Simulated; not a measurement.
# Angle-resolved view of the (100) face of fcc Rh (6-atom slab), part 2 of 3

How far below the vacuum do the levels of the (100) face of fcc Rh (6-atom slab) lie, and where along the normal do they sit?

DFT, LDA, plane-wave PAW, default files, scalar-relativistic (the session's first sound run).

So far, work function, upper face (eV): step 3 (relaxing the atoms) 5.47.

### Step 4. Bands by layer

The main run: bands along the zone's path, each state's share in the top and middle regions, the DOS and the planar potential.

The input, input.yaml:

```yaml
crystal:
  lattice:
    - [2.6839652093, 0.0, 0.0]
    - [-2.6839652093, 2.6839652093, 0.0]
    - [0.0, 0.0, 22.48925]
  atoms:
    - { symbol: Rh, position: [1.0, 1.0, 0.703393573] }
    - { symbol: Rh, position: [1.0, 0.5, 0.6247325629] }
    - { symbol: Rh, position: [1.0, 1.0, 0.542194604] }
    - { symbol: Rh, position: [1.0, 0.5, 0.457805396] }
    - { symbol: Rh, position: [1.0, 1.0, 0.3752674371] }
    - { symbol: Rh, position: [1.0, 0.5, 0.296606427] }
kpoints:
  mp_grid: { grid: [20, 20, 1] }
scf:
  occupations: { method: fermi_dirac, width: 0.05 }
  n_extra_bands: 8
hamiltonian:
  xc: lda
  pseudopotentials: { kind: paw }
output:
  forces: true
  write_potential: true
  volumetric_format: []
  efg: { contact_densities: true }
  dos:
    projected: true
    de: 0.05
    e_range: [-30, 12]
    method: { smearing: { sigma: 0.15, scheme: gaussian } }
  eigenstates:
    kpoints:
      - [0.5, 0.0, 0.0]
      - [0.45833333, 0.0, 0.0]
      - [0.41666667, 0.0, 0.0]
      - [0.375, 0.0, 0.0]
      - [0.33333333, 0.0, 0.0]
      - [0.29166667, 0.0, 0.0]
      # [... 29 more points ...]
      - [0.05555556, 0.05555556, 0.0]
      - [0.02777778, 0.02777778, 0.0]
    e_range: [-8.0, 4.0]
    unfold:
      supercell_matrix: [[1, 0, 0], [0, 1, 0], [0, 0, 1]]
      layers:
        axis: 3
        edges: [0.118743, 0.416536, 0.416636, 0.583363, 0.583463, 0.881256]
```

Command:

```sh
$ dft run input.yaml --threads 4 --pin off --max-ram 12288MiB --backend cpu --events-out ev --progress --plain --runs-dir out
```

Numbers of over 12 decimals in the logs are rounded to 6 here.

The log of the run:

```text
[...]
Crystal: 6 atoms, lattice volume = 162.005 Å³
Basis set: ecut = 420 eV, 3183 PW (Γ)
Bands: 59, of which v1, the nominal top of the filled ones, is band 51 counted from 1 (50 counted from 0)
Symmetry: 16 space group operations
[...]
k-points: 66 of 400
[...]
SCF iter   1: F=—  HF=-37669.223156 eV  |F-HF|=—  |Δ(HF+E_count)|=         —  Δρ=1.11e-2  dr2=2.87e-1  ethr=1.77e-3  ⟨swp⟩=8.6  Hψ=17678  notcnv=0  defer=10
[...]
SCF iter   9: F=-37669.174880 eV  HF=-37669.174880 eV  |F-HF|=1.12e-8  |Δ(HF+E_count)|=   1.88e-7  Δρ=2.69e-6  dr2=1.61e-8  ethr=9.80e-11  ⟨swp⟩=14.9  Hψ=32687  notcnv=0
SCF 1 converged in 9 iterations: F = -37669.174880 eV  dr2 = 1.61e-8
[...]
SCF converged after 9 iterations
Free energy (F): -37669.174880 eV
[...]
Internal energy: -37669.111882 eV  (E = F + TS)
E sigma→0 (E₀):  -37669.143381 eV
Entropy (-TS):   -0.062998 eV (-10.500 meV/atom)
Fermi energy:    8.583379 eV
[...]
--- Forces (eV/Å), atoms counted from 1 ---
  atom   1  Rh    -0.00000000    -0.00000000     0.01308453
  atom   2  Rh    -0.00000000     0.00000000    -0.01819916
  atom   3  Rh    -0.00000000     0.00000000    -0.20914219
  atom   4  Rh    -0.00000000     0.00000000     0.20914219
  atom   5  Rh    -0.00000000     0.00000000     0.01819916
  atom   6  Rh    -0.00000000     0.00000000    -0.01308453
  max |Σ_I F_I| component: 1.56e-17 eV/Å
[...]
atom   1  Rh V_zz =    +2.038288   η = 0.0000   by run symmetry: allowed
            electrostatic potential = -7015.602903 V   contact ρ = 786611.781185 e/Å³
  atom   2  Rh V_zz =    -1.743152   η = 0.0000   by run symmetry: allowed
            electrostatic potential = -7014.982705 V   contact ρ = 786621.618924 e/Å³
  atom   3  Rh V_zz =    +0.757960   η = 0.0000   by run symmetry: allowed
            electrostatic potential = -7015.128341 V   contact ρ = 786619.159764 e/Å³
  atom   4  Rh V_zz =    +0.757960   η = 0.0000   by run symmetry: allowed
            electrostatic potential = -7015.128341 V   contact ρ = 786619.159764 e/Å³
  atom   5  Rh V_zz =    -1.743152   η = 0.0000   by run symmetry: allowed
            electrostatic potential = -7014.982705 V   contact ρ = 786621.618924 e/Å³
  atom   6  Rh V_zz =    +2.038288   η = 0.0000   by run symmetry: allowed
            electrostatic potential = -7015.602903 V   contact ρ = 786611.781185 e/Å³
--- Band table (eV; the first three rows and the last of 66) ---
  k-point 0: bands = [... 47 lower, 7.6393, 7.9068, 7.9068, 8.1941, 8.7072, 8.7165, 8.9226, 8.9226, ... 4 higher]
  k-point 1: bands = [... 47 lower, 7.6539, 7.6612, 7.7832, 8.3075, 8.5533, 8.6986, 8.9218, 9.0427, ... 4 higher]
  k-point 2: bands = [... 47 lower, 7.6387, 7.6508, 7.7189, 8.3350, 8.3858, 8.4206, 8.5430, 8.9810, ... 4 higher]
  k-point 65: bands = [... 47 lower, 9.0386, 9.4049, 9.4049, 9.5674, 9.5674, 10.0071, 10.0071, 12.5391, ... 4 higher]
```

Elapsed: 16 s, on 4 threads of Arm Neoverse V1, shared host; peak memory 0.73 GiB; 63 s of CPU time.

This step gave:

- free energy: -37669.1749 eV
- energy at zero smearing: -37669.1434 eV
- smearing term TS: 0.06300 eV
- Fermi energy: 8.583 eV
- share of occupied states in no projected shell: 0.0114 of the occupied states in the window
- DOS at the Fermi level: 7.736 states/eV/cell
- work function, upper face: 5.472 eV
- work function, lower face: 5.472 eV

A(k,E), total over k along the path and E. Zero: Fermi level.

Ten even steps from '0' (0.0 eV⁻¹) to '9' (11.8 eV⁻¹), each cell a mean:
```
752111255356432333662323553564
564223574424444533314224744254
365213324323332133232433253323
027426641363344446333354413533
535753568722101147312446696221
122553554621000355533346545210
010455454254454330343232532544
001143112234333511147632122343
002134311385225323332342124742
331137745998875321344587459988
002432254126875333004412541378
000431101332456320132421013224
225553212212002446423221121120
232483000021234421344310000202
423644311222100465334442112131
245333222431001455564333224300
454213333223333335643233332233
552011344334223000000114443342
310001121110110000000011211101
000000101000000000000001010000
000000010100000000000000101000
000000100000000000000001000000
```
Columns: k along the path (Å⁻¹) from 0 to 6.61 (not evenly spaced); rows upwards: E (eV) from -7.7 to 0.772.

A(k,E), top over k along the path and E. Zero: Fermi level.

Ten even steps from '0' (0.01 eV⁻¹) to '9' (3.91 eV⁻¹), each cell a mean:
```
743111266366432333553334664664
563333685536554433214226755365
585223324323332233343443253323
028526531253235656444354313532
436753579722102158312446796221
222564655611000355633346556110
010534343264553330354332433645
001143112244333511138742122443
001144322396336322231342224953
331137845978995320234587469789
002332254125775333003412541267
000430111222345320132321012223
225442111112002446424221111120
232493000020234431355410000202
424644311223100465444552112131
356324323551001445554344235410
453112444323443224532224442234
441001344223212000000113442331
310001111110110000000011111101
000000111100000000000001110000
000000011000000000000000100000
000000000000000000000000000000
```
Columns: k along the path (Å⁻¹) from 0 to 6.61 (not evenly spaced); rows upwards: E (eV) from -7.7 to 0.772.

A(k,E), middle over k along the path and E. Zero: Fermi level.

Ten even steps from '_' (0.0 eV⁻¹) to '@' (5.5 eV⁻¹), each cell a mean:
```
++++..____....::::..--==--::::--::..++**::::..::::::::--==--
--++--..__..::--............--==--::::..==......--..........
__::--........::--::..::::::..__--::....::::..::::==::....::
__..--::::======..::==::----::....--..__....::----..--==::--
==----==::::--==**==..::..______::--..____::--====**==..::..
__..::==--..--::::==::________..----::..::----==::::==..____
______::**++--==--..::--------....__--::....::::==--..----::
____..__::::......::..::::::::--..__..--==--::::..::....::--
____..____::--__..::--..__..::--..::----..::--::__..::--..__
::::......====::--**@@**--------::__--==----++==::--##@@++--
____::--......==--..::**##**----::::____====....==--..::**##
______::--....____::::..++**++::..____::::--::..____--::::++
..::--====--::..::::__::____::::::==::....::::....::..__::__
..::..::++::________..__..::--::........::::..________..__::
......==--..::............____----::::..--::::..............
....==--::::......::..________--++====++----::......::..____
::====::..--::__..::--........----++**==--::--::__..::--....
++++::__....----==--::==::::==____________....==--==--::==::
--..__________::::__..__....________________....::::__..__..
____________________________________________________________
__________________..________________________..______..______
____________..________________________________..__..________
```
Columns: k along the path (Å⁻¹) from 0 to 6.61 (not evenly spaced); rows upwards: E (eV) from -7.7 to 0.772.

Peaks of A(k,E) at the labelled points: for each region the eleven nearest the zero at most, each over 6 % of that point's highest, and the highest may be left out; weight and spread sum the levels within three half widths or 0.3 eV, so near peaks share levels. Peaks of the spectral function, the first 40 of 138 rows:

| point | weight on | E (eV) | A (1/eV) | weight near the peak | rms spread of levels (eV) |
| --- | --- | --- | --- | --- | --- |
| (½,0) | total | -5.42 | 13.18 | 2 | 0 |
| (½,0) | total | -4.86 | 12.95 | 2 | 0 |
| (½,0) | total | -4.24 | 12.56 | 2 | 0 |
| (½,0) | total | -2.78 | 12.77 | 2 | 0 |
| (½,0) | total | -1.06 | 12.91 | 4 | 0.118 |
| (½,0) | total | -0.84 | 13.33 | 4 | 0.118 |
| (½,0) | total | -0.06 | 12.86 | 2 | 0 |
| (½,0) | total | 0.44 | 24.83 | 4 | 0.005 |
| (½,0) | top | -5.8 | 4.355 | 1.125 | 0.093 |
| (½,0) | top | -5.42 | 5.444 | 0.833 | 0 |
| (½,0) | top | -4.86 | 5.04 | 0.78 | 0 |
| (½,0) | top | -4.24 | 3.929 | 0.624 | 0 |
| (½,0) | top | -2.78 | 3.983 | 0.623 | 0 |
| (½,0) | top | -1.08 | 5.148 | 1.301 | 0.114 |
| (½,0) | top | -0.84 | 3.369 | 1.301 | 0.114 |
| (½,0) | top | -0.06 | 5.875 | 0.924 | 0 |
| (½,0) | top | 0.44 | 7.627 | 1.225 | 0.005 |
| (½,0) | middle | -6 | 7.12 | 1.749 | 0.092 |
| (½,0) | middle | -5.82 | 4.783 | 1.749 | 0.092 |
| (½,0) | middle | -5.42 | 2.287 | 0.333 | 0 |
| (½,0) | middle | -4.86 | 2.875 | 0.44 | 0 |
| (½,0) | middle | -4.24 | 4.704 | 0.752 | 0 |
| (½,0) | middle | -2.78 | 4.8 | 0.752 | 0 |
| (½,0) | middle | -1.06 | 2.626 | 1.396 | 0.104 |
| (½,0) | middle | -0.84 | 6.588 | 1.396 | 0.104 |
| (½,0) | middle | -0.06 | 1.102 | 0.151 | 0 |
| (½,0) | middle | 0.44 | 9.569 | 1.55 | 0.005 |
| Γ | total | -1.42 | 7.5 | 2 | 0.117 |
| Γ | total | -1.18 | 9.69 | 5 | 0.174 |
| Γ | total | -1.12 | 10.11 | 5 | 0.174 |
| Γ | total | -0.96 | 13.73 | 6 | 0.194 |
| Γ | total | -0.68 | 13.63 | 5 | 0.209 |
| Γ | total | -0.38 | 6.954 | 3 | 0.135 |
| Γ | total | 0.12 | 13.3 | 4 | 0.105 |
| Γ | total | 0.34 | 14.12 | 5 | 0.159 |
| Γ | total | 0.56 | 8.972 | 4 | 0.135 |
| Γ | total | 0.64 | 8.821 | 4 | 0.151 |
| Γ | top | -1.76 | 5.271 | 0.825 | 0.008 |
| Γ | top | -1.42 | 2.287 | 0.788 | 0.114 |
| Γ | top | -1.18 | 4.146 | 1.859 | 0.166 |

* holds the states left over by the projection beside any projected weight of its own. Table of DOS by E, zero at the Fermi level; read off at these points; values in states/eV/cell:

| E (eV) | total | Rh 4d | Rh 5s | Rh 5p* |
| --- | --- | --- | --- | --- |
| -8.500 | 0 | 0 | 0 | 0 |
| -8.250 | 3.6e-4 | 0 | 3.6e-4 | 2.6e-6 |
| -8.000 | 0.0530 | 2.2e-4 | 0.0524 | 4.2e-4 |
| -7.750 | 0.223 | 0.00148 | 0.219 | 0.00222 |
| -7.500 | 0.243 | 0.00324 | 0.237 | 0.00331 |
| -7.250 | 0.287 | 0.00734 | 0.275 | 0.00494 |
| -7.000 | 0.482 | 0.0263 | 0.446 | 0.00975 |
| -6.750 | 0.599 | 0.0475 | 0.539 | 0.0133 |
| -6.500 | 0.958 | 0.284 | 0.655 | 0.0186 |
| -6.250 | 2.77 | 1.88 | 0.858 | 0.0277 |
| -6.000 | 5.53 | 4.30 | 1.19 | 0.0451 |
| -5.750 | 7.78 | 6.45 | 1.27 | 0.0664 |
| -5.500 | 9.72 | 8.26 | 1.37 | 0.0922 |
| -5.250 | 9.83 | 8.57 | 1.15 | 0.106 |
| -5.000 | 8.55 | 7.52 | 0.924 | 0.105 |
| -4.750 | 7.65 | 6.81 | 0.738 | 0.109 |
| -4.500 | 7.40 | 6.78 | 0.497 | 0.124 |
| -4.250 | 8.56 | 8.12 | 0.285 | 0.159 |
| -4.000 | 6.98 | 6.51 | 0.343 | 0.123 |
| -3.750 | 6.01 | 5.58 | 0.336 | 0.0977 |
| -3.500 | 7.86 | 7.30 | 0.438 | 0.126 |
| -3.250 | 7.85 | 7.32 | 0.400 | 0.134 |
| -3.000 | 12.1 | 11.3 | 0.555 | 0.223 |
| -2.925 | 13.7 | 12.9 | 0.608 | 0.249 |
| -2.825 | 14.2 | 13.4 | 0.615 | 0.248 |
| -2.750 | 13.1 | 12.3 | 0.576 | 0.227 |
| -2.500 | 8.18 | 7.59 | 0.454 | 0.139 |
| -2.250 | 7.41 | 6.96 | 0.304 | 0.148 |
| -2.000 | 8.85 | 8.25 | 0.400 | 0.203 |
| -1.750 | 9.16 | 8.53 | 0.451 | 0.174 |
| -1.500 | 8.39 | 7.86 | 0.378 | 0.145 |
| -1.250 | 8.39 | 7.87 | 0.396 | 0.127 |
| -1.000 | 9.07 | 8.48 | 0.450 | 0.142 |
| -0.825 | 10.7 | 10.0 | 0.526 | 0.167 |
| -0.750 | 10.3 | 9.61 | 0.503 | 0.170 |
| -0.500 | 9.21 | 8.66 | 0.399 | 0.149 |
| -0.250 | 8.54 | 7.97 | 0.424 | 0.139 |
| 0.000 | 7.77 | 7.15 | 0.499 | 0.118 |
| 0.250 | 10.3 | 9.74 | 0.474 | 0.107 |

Sums over each group's atoms; a table of it gives point samples, which can step over narrow peaks. Table of DOS of the group by E, zero at the Fermi level; 7 of 10 lines; values in states/eV:

| E (eV) | other layers: Rh 4d | layer 1: Rh 4d | layer 2: Rh 4d | layer 3: Rh 4d | middle: Rh 4d | other layers: Rh 5s | layer 1: Rh 5s |
| --- | --- | --- | --- | --- | --- | --- | --- |
| -9.68 | 0 | 0 | 0 | 0 | 0 | 0 | 0 |
| -9.28 | 0 | 0 | 0 | 0 | 0 | 0 | 0 |
| -8.68 | 0 | 0 | 0 | 0 | 0 | 0 | 0 |
| -8.07 | 3.9e-5 | 1.0e-5 | 2.8e-5 | 2.5e-6 | 2.5e-6 | 0.00444 | 7.4e-4 |
| -7.67 | 8.9e-4 | 3.8e-4 | 5.0e-4 | 1.0e-4 | 1.0e-4 | 0.0529 | 0.00869 |
| -7.28 | 0.00283 | 0.00119 | 0.00165 | 6.8e-4 | 6.8e-4 | 0.0616 | 0.0100 |
| -6.67 | 0.0230 | 0.00576 | 0.0172 | 0.0103 | 0.0103 | 0.175 | 0.0366 |
| -6.08 | 0.939 | 0.172 | 0.767 | 0.909 | 0.909 | 0.323 | 0.0534 |
| -5.67 | 2.12 | 0.437 | 1.68 | 1.49 | 1.49 | 0.382 | 0.0821 |
| -5.28 | 2.84 | 0.789 | 2.05 | 1.43 | 1.43 | 0.459 | 0.238 |
| -4.67 | 2.37 | 0.976 | 1.40 | 0.935 | 0.935 | 0.245 | 0.164 |
| -4.08 | 2.42 | 1.14 | 1.28 | 1.29 | 1.29 | 0.114 | 0.0725 |
| -3.67 | 1.83 | 0.834 | 0.994 | 1.25 | 1.25 | 0.137 | 0.0762 |
| -3.27 | 2.17 | 0.961 | 1.21 | 1.45 | 1.45 | 0.120 | 0.0777 |
| -2.67 | 3.75 | 1.84 | 1.91 | 1.72 | 1.72 | 0.159 | 0.0804 |
| -2.08 | 2.98 | 2.14 | 0.840 | 1.23 | 1.23 | 0.133 | 0.0810 |
| -1.68 | 2.88 | 1.97 | 0.902 | 1.47 | 1.47 | 0.150 | 0.109 |
| -1.27 | 2.68 | 1.61 | 1.07 | 1.28 | 1.28 | 0.141 | 0.112 |
| -0.68 | 3.28 | 2.06 | 1.22 | 1.29 | 1.29 | 0.190 | 0.137 |
| -0.07 | 2.67 | 1.44 | 1.24 | 0.964 | 0.964 | 0.208 | 0.161 |
| 0.33 | 3.66 | 1.77 | 1.90 | 1.73 | 1.73 | 0.196 | 0.128 |

This run's widths, added to any smearing of the DOS itself: Gaussian 0.15 eV, Lorentzian 0.2 eV plus 0.03 an eV of depth. Table of intensity by binding energy, zero at the Fermi level; values in % of the maximum within 13 eV:

| binding energy (eV) | 21.2 eV | 150 eV | 400 eV | 1486.7 eV | 8047.8 eV |
| --- | --- | --- | --- | --- | --- |
| -1.0 | 2.76 | 2.90 | 2.75 | 2.64 | 2.64 |
| -0.5 | 5.74 | 6.07 | 5.72 | 5.44 | 5.41 |
| 0.0 | 41.0 | 43.4 | 40.8 | 38.8 | 38.6 |
| 0.5 | 86.8 | 93.5 | 86.2 | 80.4 | 78.0 |
| 1.0 | 87.0 | 92.8 | 86.5 | 81.8 | 80.2 |
| 1.5 | 81.8 | 86.3 | 81.4 | 77.7 | 76.3 |
| 2.0 | 84.6 | 91.0 | 83.9 | 78.5 | 76.5 |
| 2.5 | 83.4 | 86.5 | 83.1 | 80.2 | 79.5 |
| 3.0 | 92.1 | 91.1 | 92.2 | 93.0 | 93.4 |
| 3.5 | 65.1 | 63.4 | 65.3 | 66.9 | 68.4 |
| 4.0 | 62.6 | 61.6 | 62.7 | 63.5 | 64.5 |
| 4.5 | 64.9 | 64.7 | 65.1 | 65.4 | 68.1 |
| 5.0 | 64.3 | 62.2 | 65.0 | 67.7 | 75.5 |
| 5.5 | 57.7 | 52.6 | 58.8 | 64.4 | 76.6 |
| 6.0 | 32.2 | 28.4 | 33.1 | 37.8 | 49.9 |
| 6.5 | 10.1 | 9.59 | 10.6 | 12.2 | 20.6 |
| 7.0 | 3.84 | 4.02 | 4.11 | 4.76 | 10.3 |
| 7.5 | 2.19 | 2.32 | 2.34 | 2.69 | 6.05 |
| 8.0 | 1.48 | 1.51 | 1.54 | 1.72 | 3.22 |
| 8.5 | 1.09 | 1.07 | 1.11 | 1.19 | 1.68 |
| 9.0 | 0.846 | 0.830 | 0.861 | 0.910 | 1.18 |
| 9.5 | 0.682 | 0.668 | 0.692 | 0.726 | 0.902 |

Maxima picked by a test of local sharpness, so broad peaks and shoulders can be missing; peaks within 0.45 eV of a curve's cut are left out. Valence peaks, by row:

| photon energy (eV) | binding energy (eV) | height (% of the maximum within 13 eV) | main shell | its share (%) |
| --- | --- | --- | --- | --- |
| 21.2 | 5.1 | 64.77 | Rh 4d | 99.88 |
| 21.2 | 4.25 | 68.01 | Rh 4d | 99.92 |
| 21.2 | 2.85 | 100 | Rh 4d | 99.92 |
| 21.2 | 2 | 84.64 | Rh 4d | 99.92 |
| 21.2 | 1.7 | 84.78 | Rh 4d | 99.92 |
| 21.2 | 0.8 | 92.07 | Rh 4d | 99.93 |
| 150 | 4.25 | 67.71 | Rh 4d | 98.62 |
| 150 | 2.8 | 100 | Rh 4d | 98.95 |
| 150 | 2 | 91.13 | Rh 4d | 98.93 |
| 150 | 1.75 | 90.5 | Rh 4d | 98.83 |
| 150 | 0.8 | 98.3 | Rh 4d | 98.68 |
| 400 | 5.15 | 65.63 | Rh 4d | 98.82 |
| 400 | 4.25 | 68.08 | Rh 4d | 99.5 |
| 400 | 2.85 | 100 | Rh 4d | 99.59 |
| 400 | 2 | 84.01 | Rh 4d | 99.58 |
| 400 | 1.7 | 84.28 | Rh 4d | 99.56 |
| 400 | 0.8 | 91.53 | Rh 4d | 99.53 |
| 1487 | 5.2 | 69.39 | Rh 4d | 97.61 |
| 1487 | 4.25 | 68.16 | Rh 4d | 98.93 |
| 1487 | 2.85 | 100 | Rh 4d | 99.08 |
| 1487 | 1.7 | 79.79 | Rh 4d | 99.03 |
| 1487 | 0.8 | 86.37 | Rh 4d | 99.02 |
| 8048 | 5.3 | 79.45 | Rh 4d | 79.91 |
| 8048 | 4.25 | 68.85 | Rh 4d | 90.56 |
| 8048 | 2.85 | 100 | Rh 4d | 91.63 |
| 8048 | 1.7 | 78.27 | Rh 4d | 91.36 |
| 8048 | 0.8 | 84.59 | Rh 4d | 91.31 |

From the Fermi level. Planar mean, electrostatic potential against z:

| z (Å) | planar mean, electrostatic potential (eV) |
| --- | --- |
| 0.0 | 5.47 |
| 0.5 | 5.47 |
| 1.0 | 5.47 |
| 1.5 | 5.47 |
| 2.0 | 5.47 |
| 2.5 | 5.47 |
| 3.0 | 5.47 |
| 3.5 | 5.46 |
| 4.0 | 5.42 |
| 4.5 | 5.29 |
| 5.0 | 4.78 |
| 5.5 | 2.90 |
| 6.0 | -6.17 |
| 6.5 | -20.5 |
| 7.0 | -17.5 |
| 7.5 | -5.55 |
| 8.0 | -15.0 |
| 8.5 | -22.1 |
| 9.0 | -11.1 |
| 9.5 | -5.20 |
| 10.0 | -18.6 |
| 10.5 | -20.3 |
| 11.0 | -6.76 |
| 11.5 | -7.01 |
| 12.0 | -20.5 |
| 12.5 | -18.3 |
| 13.0 | -5.04 |
| 13.5 | -11.4 |
| 14.0 | -22.1 |
| 14.5 | -14.6 |
| 15.0 | -5.60 |
| 15.5 | -17.7 |
| 16.0 | -20.4 |
| 16.5 | -5.83 |
| 17.0 | 2.99 |
| 17.5 | 4.80 |
| 18.0 | 5.30 |
| 18.5 | 5.43 |
| 19.0 | 5.46 |
| 19.5 | 5.47 |
| 20.0 | 5.47 |
| 20.5 | 5.47 |
| 21.0 | 5.47 |
| 21.5 | 5.47 |
| 22.0 | 5.47 |

Shapes are the site's partial DOS without matrix elements, which overweights lines from ligand s bands. Intensity, Rh L-beta2 against emission energy less the core level's binding energy, zero at the Fermi level; read off at these points:

| emission energy less the core level's binding energy (eV) | intensity, Rh L-beta2 (% of the unpolarised maximum) |
| --- | --- |
| -9.72 | 7.13 |
| -9.43 | 7.96 |
| -9.12 | 8.95 |
| -8.82 | 10.2 |
| -8.53 | 11.6 |
| -8.22 | 13.5 |
| -7.92 | 15.8 |
| -7.62 | 18.7 |
| -7.33 | 22.6 |
| -7.03 | 27.5 |
| -6.72 | 33.9 |
| -6.42 | 41.6 |
| -6.12 | 50.4 |
| -5.83 | 59.4 |
| -5.53 | 67.6 |
| -5.22 | 74.3 |
| -4.92 | 79.4 |
| -4.62 | 83.4 |
| -4.33 | 86.5 |
| -4.03 | 89.5 |
| -3.73 | 92.4 |
| -3.42 | 95.5 |
| -3.12 | 98.2 |
| -2.83 | 99.8 |
| -2.62 | 100.0 |
| -2.52 | 99.8 |
| -2.23 | 98.8 |
| -1.93 | 97.0 |
| -1.62 | 94.8 |
| -1.32 | 91.7 |
| -1.02 | 87.3 |
| -0.72 | 81.1 |
| -0.42 | 72.6 |
| -0.12 | 62.2 |
| -0.03 | 58.5 |
| 0.17 | 51.1 |
| 0.47 | 41.0 |
| 0.78 | 32.7 |
| 1.07 | 26.3 |
| 1.38 | 21.5 |

Window up to 0.5 eV. Shell moments, by row:

| element | shell | occupied states an atom | centre of occupied part (eV) | rms width of occupied part (eV) | centre up to the window's top (eV) | rms width up to the window's top (eV) |
| --- | --- | --- | --- | --- | --- | --- |
| Rh | 5s | 0.7403 | -4.289 | 2.084 | -4.027 | 2.285 |
| Rh | 5p* | 0.1423 | -2.84 | 1.694 | -2.645 | 1.805 |
| Rh | 4d | 8.117 | -2.958 | 1.749 | -2.625 | 1.931 |

(Part 2 of 3 ends here.)

[Logs are printed without paths, hosts, clocks, repeated set-up lines and the standing remarks that a program may print on its own settings, such as how far it seeks lower states.]

[Hosts, paths, dates, database ids (printed as entryN), source tags and the programs' standing remarks are cut or masked in the printed files.]

[Maps of the electrostatic potential energy from the program leave out the sawtooth potential of an applied field or a dipole correction, so their vacuum need not be flat; work functions include it.]
